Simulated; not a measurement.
# The self-interstitial O_i (4-fold void) in SnO2 (P4_2/mnm) at charge −2

How does the lattice of SnO2 (P4_2/mnm) respond to O_i (4-fold void) at charge −2, and which states lie at the filling edge? The model is a cell of 72 host atoms with 1 O put in.

Calculated with an electronic-structure code; plane-wave PAW DFT, r2SCAN; relaxation and single points of a defect supercell at fixed charge in a uniform background.

**1. The starting structure**

The cell holds 73 atoms: 24 Sn and 49 O. Cell: a = 9.516 Å, b = 9.516 Å, c = 9.602 Å, α = 90.0°, β = 90.0°, γ = 90.0°. It derives from SnO2 (space group P4_2/mnm). Nearest the centre at fractional (0.000, 0.250, 0.750): O73 at 0.00 Å, O17 at 1.90 Å, O15 at 1.90 Å, O54 at 1.90 Å, O52 at 1.90 Å, Sn32 at 2.51 Å, Sn14 at 2.51 Å, Sn49 at 2.51 Å. The cell carries charge −2.

The host's dielectric constants go in as inputs: (4.60, 4.60, 4.91) for the electrons alone, (13.48, 13.48, 10.42) with the ions, from a response run on this crystal (DFPT, PBEsol) at that run's own cell.

The cell's shortest repeat is 9.5 Å.

**2. Geometry, r2SCAN**

Random displacements of about 0.05 Å break the site symmetry at the start, so that the relaxation can reach a distorted minimum if there is one. Forces are taken at one point at (¼, ¼, ¼). The cell holds 2 electrons more than the neutral one, with a uniform background that keeps it neutral on the whole.

Contents of qm2.relax/input.yaml:

```yaml
crystal:
  lattice:
    - [9.51550307, 0.0, 0.0]
    - [0.0, 9.51550307, 0.0]
    - [0.0, 0.0, 9.60204439]
  atoms:
    - { symbol: Sn, position: [0.25, 0.25, 0.16666667] }
    - { symbol: Sn, position: [0.0, 0.0, 0.0] }
    - { symbol: O, position: [0.09702862, 0.40297138, 0.16666667] }
    - { symbol: O, position: [0.40297138, 0.09702862, 0.16666667] }
    - { symbol: O, position: [0.15297138, 0.15297138, 0.0] }
    - { symbol: O, position: [0.34702862, 0.34702862, 0.0] }
    - { symbol: Sn, position: [0.25, 0.25, 0.5] }
    - { symbol: Sn, position: [0.0, 0.0, 0.33333333] }
    - { symbol: O, position: [0.09702862, 0.40297138, 0.5] }
    - { symbol: O, position: [0.40297138, 0.09702862, 0.5] }
    - { symbol: O, position: [0.15297138, 0.15297138, 0.33333333] }
    - { symbol: O, position: [0.34702862, 0.34702862, 0.33333333] }
    - { symbol: Sn, position: [0.25, 0.25, 0.83333333] }
    - { symbol: Sn, position: [0.0, 0.0, 0.66666667] }
    - { symbol: O, position: [0.09702862, 0.40297138, 0.83333333] }
    - { symbol: O, position: [0.40297138, 0.09702862, 0.83333333] }
    - { symbol: O, position: [0.15297138, 0.15297138, 0.66666667] }
    - { symbol: O, position: [0.34702862, 0.34702862, 0.66666667] }
    - { symbol: Sn, position: [0.25, 0.75, 0.16666667] }
    - { symbol: Sn, position: [0.0, 0.5, 0.0] }
    - { symbol: O, position: [0.09702862, 0.90297138, 0.16666667] }
    - { symbol: O, position: [0.40297138, 0.59702862, 0.16666667] }
    - { symbol: O, position: [0.15297138, 0.65297138, 0.0] }
    - { symbol: O, position: [0.34702862, 0.84702862, 0.0] }
    - { symbol: Sn, position: [0.25, 0.75, 0.5] }
    - { symbol: Sn, position: [0.0, 0.5, 0.33333333] }
    - { symbol: O, position: [0.09702862, 0.90297138, 0.5] }
    - { symbol: O, position: [0.40297138, 0.59702862, 0.5] }
    - { symbol: O, position: [0.15297138, 0.65297138, 0.33333333] }
    - { symbol: O, position: [0.34702862, 0.84702862, 0.33333333] }
    - { symbol: Sn, position: [0.25, 0.75, 0.83333333] }
    - { symbol: Sn, position: [0.0, 0.5, 0.66666667] }
    - { symbol: O, position: [0.09702862, 0.90297138, 0.83333333] }
    - { symbol: O, position: [0.40297138, 0.59702862, 0.83333333] }
    - { symbol: O, position: [0.15297138, 0.65297138, 0.66666667] }
    - { symbol: O, position: [0.34702862, 0.84702862, 0.66666667] }
    - { symbol: Sn, position: [0.75, 0.25, 0.16666667] }
    - { symbol: Sn, position: [0.5, 0.0, 0.0] }
    - { symbol: O, position: [0.59702862, 0.40297138, 0.16666667] }
    - { symbol: O, position: [0.90297138, 0.09702862, 0.16666667] }
    - { symbol: O, position: [0.65297138, 0.15297138, 0.0] }
    - { symbol: O, position: [0.84702862, 0.34702862, 0.0] }
    - { symbol: Sn, position: [0.75, 0.25, 0.5] }
    - { symbol: Sn, position: [0.5, 0.0, 0.33333333] }
    - { symbol: O, position: [0.59702862, 0.40297138, 0.5] }
    - { symbol: O, position: [0.90297138, 0.09702862, 0.5] }
    - { symbol: O, position: [0.65297138, 0.15297138, 0.33333333] }
    - { symbol: O, position: [0.84702862, 0.34702862, 0.33333333] }
    - { symbol: Sn, position: [0.75, 0.25, 0.83333333] }
    - { symbol: Sn, position: [0.5, 0.0, 0.66666667] }
    - { symbol: O, position: [0.59702862, 0.40297138, 0.83333333] }
    - { symbol: O, position: [0.90297138, 0.09702862, 0.83333333] }
    - { symbol: O, position: [0.65297138, 0.15297138, 0.66666667] }
    - { symbol: O, position: [0.84702862, 0.34702862, 0.66666667] }
    - { symbol: Sn, position: [0.75, 0.75, 0.16666667] }
    - { symbol: Sn, position: [0.5, 0.5, 0.0] }
    - { symbol: O, position: [0.59702862, 0.90297138, 0.16666667] }
    - { symbol: O, position: [0.90297138, 0.59702862, 0.16666667] }
    - { symbol: O, position: [0.65297138, 0.65297138, 0.0] }
    - { symbol: O, position: [0.84702862, 0.84702862, 0.0] }
    - { symbol: Sn, position: [0.75, 0.75, 0.5] }
    - { symbol: Sn, position: [0.5, 0.5, 0.33333333] }
    - { symbol: O, position: [0.59702862, 0.90297138, 0.5] }
    - { symbol: O, position: [0.90297138, 0.59702862, 0.5] }
    - { symbol: O, position: [0.65297138, 0.65297138, 0.33333333] }
    - { symbol: O, position: [0.84702862, 0.84702862, 0.33333333] }
    - { symbol: Sn, position: [0.75, 0.75, 0.83333333] }
    - { symbol: Sn, position: [0.5, 0.5, 0.66666667] }
    - { symbol: O, position: [0.59702862, 0.90297138, 0.83333333] }
    - { symbol: O, position: [0.90297138, 0.59702862, 0.83333333] }
    - { symbol: O, position: [0.65297138, 0.65297138, 0.66666667] }
    - { symbol: O, position: [0.84702862, 0.84702862, 0.66666667] }
    - { symbol: O, position: [0.0, 0.25, 0.75] }
  host:
    repeats: [2, 2, 3]
    atoms:
      - { symbol: Sn, position: [0.5, 0.5, 0.5] }
      - { symbol: Sn, position: [0.0, 0.0, 0.0] }
      - { symbol: O, position: [0.19405723, 0.80594277, 0.5] }
      - { symbol: O, position: [0.80594277, 0.19405723, 0.5] }
      - { symbol: O, position: [0.30594277, 0.30594277, 0.0] }
      - { symbol: O, position: [0.69405723, 0.69405723, 0.0] }
total_charge: -2
basis:
  ecutwfc: 500
  xc_grid: 2
hamiltonian:
  xc: r2scan
  pseudopotentials: { kind: paw, paw: { folder: soft_1 } }
kpoints:
  mp_grid: { grid: [1, 1, 1], shift: [0.25, 0.25, 0.25] }
scf:
  occupations: { method: fixed }
  max_iter: 80
output:
  forces: true
  charged_corrections:
    epsilon: [4.6, 4.6, 4.91]
    static_epsilon: [13.48, 13.48, 10.42]
    defect_position: [0.0, 0.25, 0.75]
relax:
  f_tol: 0.02
  max_steps: 80
  random_displacement: { amplitude: 0.05, seed: 4453 }
checkpoint:
  write: "../qm2.relax.run"
  compress: false
  write_wavefunctions: true
  write_every: 100000
```

Run with:

```console
dft run input.yaml --threads 4 --pin off --max-ram 15073MiB --backend cpu --events-out ev --progress --plain --runs-dir out
```

Numbers of over 12 decimals in the logs are rounded to 6 here.

Log:

```text
[... repeated set-up lines and file paths are left out, and long positions are rounded to six places ...]
Engine: dft, aarch64-unknown-linux-gnu
Pseudopotentials: kind: paw
Pseudopotential: Sn, paw, valence charge 14, recommended cutoff 500 eV (meta_gga), soft_1/Sn.paw
Pseudopotential: O, paw, valence charge 6, recommended cutoff 500 eV (meta_gga), soft_1/O.paw
Functional definition: r2SCAN
  parameter k0 = 0.174
  parameter k1 = 0.065
  parameter a1 = 4.9479
  exchange = r2scan_x(k0 = k0, k1 = k1, a1 = a1)
  correlation = r2scan_c
Crystal: 73 atoms, lattice volume = 869.415 Å³
Basis set: ecut = 500 eV, 22119 PW (Γ), exchange–correlation on 144×144×144 points (8 copies of the dense FFT grid, shifted against one another)
Bands: 389, of which v1, the nominal top of the filled ones, is band 316 counted from 1 (315 counted from 0)
Symmetry: 1 space group operations
k-points: 1
Non-local potential: Sn, projectors of the file, l = 0: 2, l = 1: 2, l = 2: 2, l = 3: 1
Non-local potential: O, projectors of the file, l = 0: 2, l = 1: 2, l = 2: 1
PAW form: soft (Blöchl's): semilocal exchange-correlation on the pseudo side does not see the compensation charge
PAW frozen core: Sn, regenerated for the run's functional (the file was generated under x = pbe(κ = 0.804, μ = 0.219515), c = pbe(β = 0.066725))
PAW frozen core: O, regenerated for the run's functional (the file was generated under x = pbe(κ = 0.804, μ = 0.219515), c = pbe(β = 0.066725))
PAW one-centre angular grid: Sn, 590 points (default); XC on 160 Gauss nodes
PAW one-centre angular grid: O, 302 points (default); XC on 160 Gauss nodes
Initial density: superposition of atomic densities (chi_scale 0.1, normalization cell, long waves kept (reshape's long-wave potential 0.27 eV rms))
Initial wavefunctions: pseudopotential atomic-orbital guess
Functional: x = r2scan, c = r2scan; τ floored in thin density (d = 2e-4 eV/Å³)
SCF iter   1: F=—  HF=-172765.724532 eV  |F-HF|=—  |Δ(HF+E_count)|=         —  Δρ=8.71e-2  dr2=6.93e1  dr2_τ=6.81e0  ethr=3.10e-3  ⟨swp⟩=4.0  Hψ=1255  notcnv=0  defer=70
preconditioner: auto → Resta (q_TF=auto, 2.587 Å⁻¹)  ε∞=3.3  [insulator: Δε(μ)=0.144 eV  Ē_g=20.975 eV  n_scr=250 (ndim 8)  ℏωp=31.7 eV  f_vac=0.000  ε∞_Penn≈3.3]
SCF iter   2: F=—  HF=-172769.577685 eV  |F-HF|=—  |Δ(HF+E_count)|=    3.85e0  Δρ=7.42e-2  dr2=5.28e1  dr2_τ=4.45e0  ethr=3.10e-3  ⟨swp⟩=3.0  Hψ=749  notcnv=0  defer=69
SCF iter   3: F=—  HF=-172763.183389 eV  |F-HF|=—  |Δ(HF+E_count)|=    6.39e0  Δρ=3.66e-2  dr2=8.98e0  dr2_τ=1.05e0  ethr=3.10e-3  ⟨swp⟩=4.0  Hψ=581  notcnv=0  defer=69
SCF iter   4: F=—  HF=-172763.420249 eV  |F-HF|=—  |Δ(HF+E_count)|=   2.37e-1  Δρ=2.04e-2  dr2=2.44e0  dr2_τ=1.10e-1  ethr=1.42e-3  ⟨swp⟩=2.0  Hψ=573  notcnv=0  defer=70
SCF iter   5: F=—  HF=-172763.831446 eV  |F-HF|=—  |Δ(HF+E_count)|=   4.11e-1  Δρ=2.71e-2  dr2=3.68e0  dr2_τ=2.84e-1  ethr=3.85e-4  ⟨swp⟩=3.0  Hψ=574  notcnv=0  defer=70
SCF iter   6: F=—  HF=-172763.474083 eV  |F-HF|=—  |Δ(HF+E_count)|=   3.57e-1  Δρ=1.41e-2  dr2=8.68e-1  dr2_τ=3.82e-2  ethr=3.85e-4  ⟨swp⟩=2.0  Hψ=471  notcnv=0  defer=70
SCF iter   7: F=—  HF=-172763.451508 eV  |F-HF|=—  |Δ(HF+E_count)|=   2.26e-2  Δρ=8.88e-3  dr2=3.42e-1  dr2_τ=2.10e-2  ethr=1.37e-4  ⟨swp⟩=2.0  Hψ=470  notcnv=0  defer=71
SCF iter   8: F=—  HF=-172763.445754 eV  |F-HF|=—  |Δ(HF+E_count)|=   5.75e-3  Δρ=2.34e-3  dr2=2.35e-2  dr2_τ=2.98e-3  ethr=5.42e-5  ⟨swp⟩=2.0  Hψ=321  notcnv=0  defer=71
SCF iter   9: F=—  HF=-172763.446461 eV  |F-HF|=—  |Δ(HF+E_count)|=   7.06e-4  Δρ=2.99e-3  dr2=3.47e-2  dr2_τ=1.71e-3  ethr=3.72e-6  ⟨swp⟩=2.0  Hψ=469  notcnv=0  defer=70
SCF iter  10: F=—  HF=-172763.446394 eV  |F-HF|=—  |Δ(HF+E_count)|=   6.60e-5  Δρ=2.76e-3  dr2=3.22e-2  dr2_τ=1.04e-3  ethr=3.72e-6  ⟨swp⟩=2.0  Hψ=424  notcnv=0  defer=69
SCF iter  11: F=—  HF=-172763.445550 eV  |F-HF|=—  |Δ(HF+E_count)|=   8.44e-4  Δρ=1.14e-3  dr2=5.23e-3  dr2_τ=1.57e-4  ethr=3.72e-6  ⟨swp⟩=2.0  Hψ=322  notcnv=0  defer=69
SCF iter  12: F=—  HF=-172763.446467 eV  |F-HF|=—  |Δ(HF+E_count)|=   9.17e-4  Δρ=1.41e-4  dr2=7.22e-5  dr2_τ=3.79e-6  ethr=8.28e-7  ⟨swp⟩=2.0  Hψ=469  notcnv=0  defer=69
SCF iter  13: F=—  HF=-172763.446464 eV  |F-HF|=—  |Δ(HF+E_count)|=   2.72e-6  Δρ=9.08e-5  dr2=5.28e-5  dr2_τ=3.20e-6  ethr=1.14e-8  ⟨swp⟩=2.0  Hψ=471  notcnv=0  defer=69
SCF iter  14: F=-172763.446458 eV  HF=-172763.446461 eV  |F-HF|=3.57e-6  |Δ(HF+E_count)|=   2.97e-6  Δρ=3.73e-5  dr2=6.25e-6  dr2_τ=3.69e-7  ethr=1.58e-9  ⟨swp⟩=2.0  Hψ=1167  notcnv=0
SCF 1 converged in 14 iterations: F = -172763.446458 eV  dr2 = 6.25e-6
  greatest PAW one-centre occupation: 0.996 electrons in one spin orbital (limit 2), on the Sn atom at site 43 (counted from 0), in its partial waves of l = 2
relax step   1: F+E_penalty+E_count = -172763.44645782 eV  Δ(F+E_penalty+E_count) = +0.000e0 eV  max|allowed force component| = 4.417e0 eV/Å  Δτ_max = 0.0000 Å  (14 SCF iters, dr2 threshold 1.00e-5 eV, accepted)
[... the SCF cycles and remarks between the steps are left out from here to the last step ...]
relax step   2: F+E_penalty+E_count = -172767.80080611 eV  Δ(F+E_penalty+E_count) = -4.354e0 eV  max|allowed force component| = 2.570e0 eV/Å  Δτ_max = 0.1974 Å  (11 SCF iters, dr2 threshold 1.00e-4 eV, accepted)
relax step   3: F+E_penalty+E_count = -172770.23648285 eV  Δ(F+E_penalty+E_count) = -2.436e0 eV  max|allowed force component| = 2.032e0 eV/Å  Δτ_max = 0.1972 Å  (12 SCF iters, dr2 threshold 1.00e-4 eV, accepted)
relax step   4: F+E_penalty+E_count = -172771.69025801 eV  Δ(F+E_penalty+E_count) = -1.454e0 eV  max|allowed force component| = 1.010e0 eV/Å  Δτ_max = 0.2000 Å  (7 SCF iters, dr2 threshold 1.00e-4 eV, accepted)
relax step   5: F+E_penalty+E_count = -172771.92667870 eV  Δ(F+E_penalty+E_count) = -2.364e-1 eV  max|allowed force component| = 3.584e-1 eV/Å  Δτ_max = 0.0566 Å  (6 SCF iters, dr2 threshold 1.00e-4 eV, accepted)
relax step   6: F+E_penalty+E_count = -172771.96913213 eV  Δ(F+E_penalty+E_count) = -4.245e-2 eV  max|allowed force component| = 3.103e-2 eV/Å  Δτ_max = 0.0639 Å  (6 SCF iters, dr2 threshold 1.62e-5 eV, accepted)
relax step   7: F+E_penalty+E_count = -172771.97279445 eV  Δ(F+E_penalty+E_count) = -3.662e-3 eV  max|allowed force component| = 8.519e-2 eV/Å  Δτ_max = 0.0762 Å  (9 SCF iters, accepted)
relax step   8: F+E_penalty+E_count = -172771.97383352 eV  Δ(F+E_penalty+E_count) = -1.039e-3 eV  max|allowed force component| = 5.602e-2 eV/Å  Δτ_max = 0.0073 Å  (6 SCF iters, dr2 threshold 4.54e-7 eV, accepted)
relax step   9: F+E_penalty+E_count = -172771.98547978 eV  Δ(F+E_penalty+E_count) = -1.165e-2 eV  max|allowed force component| = 5.201e-2 eV/Å  Δτ_max = 0.1494 Å  (8 SCF iters, dr2 threshold 1.36e-6 eV, accepted)
relax step  10: F+E_penalty+E_count = -172771.98687126 eV  Δ(F+E_penalty+E_count) = -1.391e-3 eV  max|allowed force component| = 2.868e-2 eV/Å  Δτ_max = 0.0082 Å  (6 SCF iters, dr2 threshold 1.17e-6 eV, accepted)
relax step  11: F+E_penalty+E_count = -172771.98766622 eV  Δ(F+E_penalty+E_count) = -7.950e-4 eV  max|allowed force component| = 7.192e-3 eV/Å  Δτ_max = 0.0201 Å  (7 SCF iters, accepted)
relax step  12: F+E_penalty+E_count = -172771.88644512 eV  Δ(F+E_penalty+E_count) = +1.012e-1 eV  max|allowed force component| = 8.097e-1 eV/Å  Δτ_max = 0.1970 Å  (9 SCF iters, rejected (line search))
SCF iter   1: F=—  HF=-172771.765435 eV  |F-HF|=—  |Δ(HF+E_count)|=         —  Δρ=8.90e-3  dr2=3.00e-1  dr2_τ=3.43e0  ethr=4.77e-4  ⟨swp⟩=4.0  Hψ=1057  notcnv=0  defer=70
SCF iter   2: F=—  HF=-172771.962512 eV  |F-HF|=—  |Δ(HF+E_count)|=   1.97e-1  Δρ=4.18e-3  dr2=5.86e-2  dr2_τ=6.33e-3  ethr=4.74e-5  ⟨swp⟩=3.0  Hψ=740  notcnv=0  defer=71
SCF iter   3: F=—  HF=-172771.983108 eV  |F-HF|=—  |Δ(HF+E_count)|=   2.06e-2  Δρ=1.27e-3  dr2=8.41e-3  dr2_τ=8.89e-4  ethr=9.27e-6  ⟨swp⟩=2.0  Hψ=635  notcnv=0  defer=71
SCF iter   4: F=—  HF=-172771.986797 eV  |F-HF|=—  |Δ(HF+E_count)|=   3.69e-3  Δρ=6.71e-4  dr2=2.97e-3  dr2_τ=3.94e-4  ethr=1.33e-6  ⟨swp⟩=2.0  Hψ=521  notcnv=0  defer=71
SCF iter   5: F=—  HF=-172771.986533 eV  |F-HF|=—  |Δ(HF+E_count)|=   2.65e-4  Δρ=1.36e-4  dr2=9.18e-5  dr2_τ=1.39e-5  ethr=4.70e-7  ⟨swp⟩=2.0  Hψ=501  notcnv=0  defer=71
SCF iter   6: F=—  HF=-172771.987683 eV  |F-HF|=—  |Δ(HF+E_count)|=   1.15e-3  Δρ=6.00e-5  dr2=2.37e-5  dr2_τ=2.80e-6  ethr=1.45e-8  ⟨swp⟩=2.0  Hψ=633  notcnv=0  defer=69
SCF iter   7: F=—  HF=-172771.987687 eV  |F-HF|=—  |Δ(HF+E_count)|=   3.88e-6  Δρ=2.98e-5  dr2=6.18e-6  dr2_τ=6.04e-7  ethr=3.75e-9  ⟨swp⟩=2.0  Hψ=512  notcnv=0  defer=69
SCF iter   8: F=—  HF=-172771.987687 eV  |F-HF|=—  |Δ(HF+E_count)|=   6.98e-7  Δρ=8.42e-6  dr2=5.50e-7  dr2_τ=4.76e-8  ethr=9.78e-10  ⟨swp⟩=2.0  Hψ=561  notcnv=0  defer=69
SCF iter   9: F=—  HF=-172771.987688 eV  |F-HF|=—  |Δ(HF+E_count)|=   1.05e-7  Δρ=4.59e-6  dr2=1.46e-7  dr2_τ=1.62e-8  ethr=1.58e-11  ⟨swp⟩=5.0  Hψ=1270  notcnv=0
SCF iter  10: F=-172771.987688 eV  HF=-172771.987688 eV  |F-HF|=1.46e-10  |Δ(HF+E_count)|=   1.11e-8  Δρ=1.23e-6  dr2=8.83e-9  dr2_τ=9.80e-10  ethr=1.58e-11  ⟨swp⟩=5.0  Hψ=1176  notcnv=0
SCF 13 converged in 10 iterations: F = -172771.987688 eV  dr2 = 8.83e-9
relax step  13: F+E_penalty+E_count = -172771.98768755 eV  Δ(F+E_penalty+E_count) = -2.132e-5 eV  max|allowed force component| = 3.837e-3 eV/Å  Δτ_max = 0.0016 Å  (10 SCF iters, accepted)
NSCF: frozen V_eff on 1 k-points
the band table was solved once a step of the walk had ended and its energy, with any forces and stress, was formed, with the checks that follow a solve (1637 applications of the Hamiltonian). They found nothing against the state; [...]
iter 1 solved again at ethr=1.36e-12 eV; its pass at ethr=3.10e-3 eV (dr2=8.57e-9 eV) is discarded
SCF iter   1: F=—  HF=-172771.987688 eV  |F-HF|=—  |Δ(HF+E_count)|=         —  Δρ=1.23e-6  dr2=8.82e-9  dr2_τ=9.78e-10  ethr=1.36e-12  ⟨swp⟩=2.0  Hψ=1392  notcnv=0
SCF iter   2: F=-172771.987688 eV  HF=-172771.987688 eV  |F-HF|=1.08e-9  |Δ(HF+E_count)|=   1.95e-9  Δρ=6.45e-7  dr2=2.24e-9  dr2_τ=2.55e-10  ethr=1.36e-12  ⟨swp⟩=3.0  Hψ=857  notcnv=0
SCF 14 converged in 2 iterations: F = -172771.987688 eV  dr2 = 2.24e-9
NSCF: frozen V_eff on 1 k-points
the band table was solved once a step of the walk had ended and its energy, with any forces and stress, was formed, with the checks that follow a solve (1212 applications of the Hamiltonian). They found nothing against the state; [...]
SCF converged after 2 iterations
Free energy (F): -172771.987688 eV
Harris-Foulkes:  -172771.987688 eV  (|F-HF|=1.08e-9)
Internal energy: -172771.987688 eV  (E = F + TS)
E sigma→0 (E₀):  -172771.987688 eV
Fermi energy:    10.044060 eV
--- Per-component energies (eV) ---
  E_band       = -1830.020072
  E_kinetic    = 12456.722067
  E_local      = -38068.483035  (includes V_loc(G=0)·N_el)
  E_nonlocal   = 6031.640674
  E_hartree    = 17372.561102
  E_xc         = -6246.319982
  E_vxc        = -7041.655727  (∫ρ·V_xc dr)
  E_paw        = -113687.781936  (= ΣΔE_a)
  E_vpaw       = -10394.449336  (= ΣTr[D̂ρ^β])
  E_aug_tail   = 0.015350  (compensation charges beyond the density's cutoff)
  E_vtau       = 441.067773  (kinetic-family band-sum trace: ∫τ·v_τ [+ j·A + Jᵃ·Aᵃ] dr)
  E_ewald      = -50646.424520
  E_core_change = 16.082594  (= ΣΔE_core)
  E_smearing   = -0.000000  (= −TS)
  E_closure    = 0.000000  (closes the sum)
  E_deformation_potential = -35.543703  (in the stress; not in F)
  Σ components = -172771.987688   (vs F -172771.987688, Δ=0.00e0)
--- Forces (eV/Å), atoms counted from 1 ---
  atom   1  Sn     0.00084398     0.00101022     0.00083917
  atom   2  Sn     0.00021585    -0.00071267     0.00109143
  [... 10 atoms left out ...]
  atom  13  Sn     0.00227026    -0.00051326    -0.00067107
  atom  14  Sn    -0.00014104    -0.00013627    -0.00047571
  atom  15  O      0.00134876    -0.00032844     0.00126029
  [... 1 atom left out ...]
  atom  17  O      0.00111173     0.00075137    -0.00008339
  [... 14 atoms left out ...]
  atom  32  Sn    -0.00099626    -0.00355183    -0.00088556
  [... 9 atoms left out ...]
  atom  42  O     -0.00094850    -0.00045809     0.00124370
  [... 6 atoms left out ...]
  atom  49  Sn     0.00210653     0.00158000    -0.00331751
  [... 2 atoms left out ...]
  atom  52  O     -0.00038637    -0.00153373    -0.00016468
  [... 1 atom left out ...]
  atom  54  O      0.00077668     0.00067242    -0.00112727
  [... 18 atoms left out ...]
  atom  73  O     -0.00382671     0.00109600     0.00208174
  max |Σ_I F_I| component: 1.77e-3 eV/Å
--- Charged-cell corrections in eV (Makov–Payne, q = -2.000 e, ε = [13.480, 13.480, 10.420]) ---
  F (periodic)     = -172771.987688  (uncorrected; the corrections below are reported, never added to it)
  E_corr1          = +0.687518  (monopole, q²α_M/2ε̄L, of the cell on which ε is isotropic)
  F Makov-Payne    = -172771.300170  (F + E_corr1; no measured alignment; for a localised charge, not one spread in a band: unchecked)
  no potential alignment in this run, which stands beside a crystal: run the host's input off dft write-host-input, and read the two finished runs by dft place-levels (neither reads a slab, a wire or a sheet, whose cell leaves a vacuum)
--- Band table (eV) ---
  k-point 0: bands = ["-12.6832", "-12.6541", "-12.5978", "-12.5882", [... 381 left out ...] "20.9364", "20.9947", "21.0484", "21.1298"]
--- Relaxed structure (13 steps of the walk, 12 accepted, 0 SCFs on fresh bases) ---
  F+E_penalty+E_count = -172771.98768755 eV   max|allowed force component| = 3.837e-3 eV/Å
  atoms:
    - { symbol: Sn, position: [0.249143, 0.246016, 0.164188] }
    - { symbol: Sn, position: [-0.001019, -0.007500, 0.003781] }
    [... 10 atoms left out ...]
    - { symbol: Sn, position: [0.246997, 0.249932, 0.830101] }
    - { symbol: Sn, position: [-0.005529, 0.025807, 0.676276] }
    - { symbol: O, position: [0.126816, 0.429256, 0.843527] }
    [... 1 atom left out ...]
    - { symbol: O, position: [0.186896, 0.130092, 0.660022] }
    [... 14 atoms left out ...]
    - { symbol: Sn, position: [-0.005514, 0.473575, 0.671595] }
    [... 9 atoms left out ...]
    - { symbol: O, position: [0.853299, 0.347334, 0.000429] }
    [... 6 atoms left out ...]
    - { symbol: Sn, position: [0.768907, 0.251077, 0.824524] }
    [... 2 atoms left out ...]
    - { symbol: O, position: [0.865877, 0.051589, 0.852995] }
    [... 1 atom left out ...]
    - { symbol: O, position: [0.791633, 0.396559, 0.645189] }
    [... 18 atoms left out ...]
    - { symbol: O, position: [-0.029833, 0.248522, 0.737664] }
```

Elapsed: 6.6 min, on 4 threads of Arm Neoverse V2, shared host; peak memory 2.8 GiB; 26 min of CPU time.

(Continued in part 2 of 2.)

[Logs are printed without paths, hosts, clocks, repeated set-up lines and the standing remarks that a program may print on its own settings, such as how far it seeks lower states.]

[Hosts, paths, dates, database ids (printed as entryN), source tags and the programs' standing remarks are cut or masked in the printed files.]

[A defect's name tells the site on which it was built; relaxed atoms can leave that site.]

[For some hosts the program warned that the k-mesh of the response run may be too coarse for force constants and the static dielectric constant; such warnings are not shown here.]
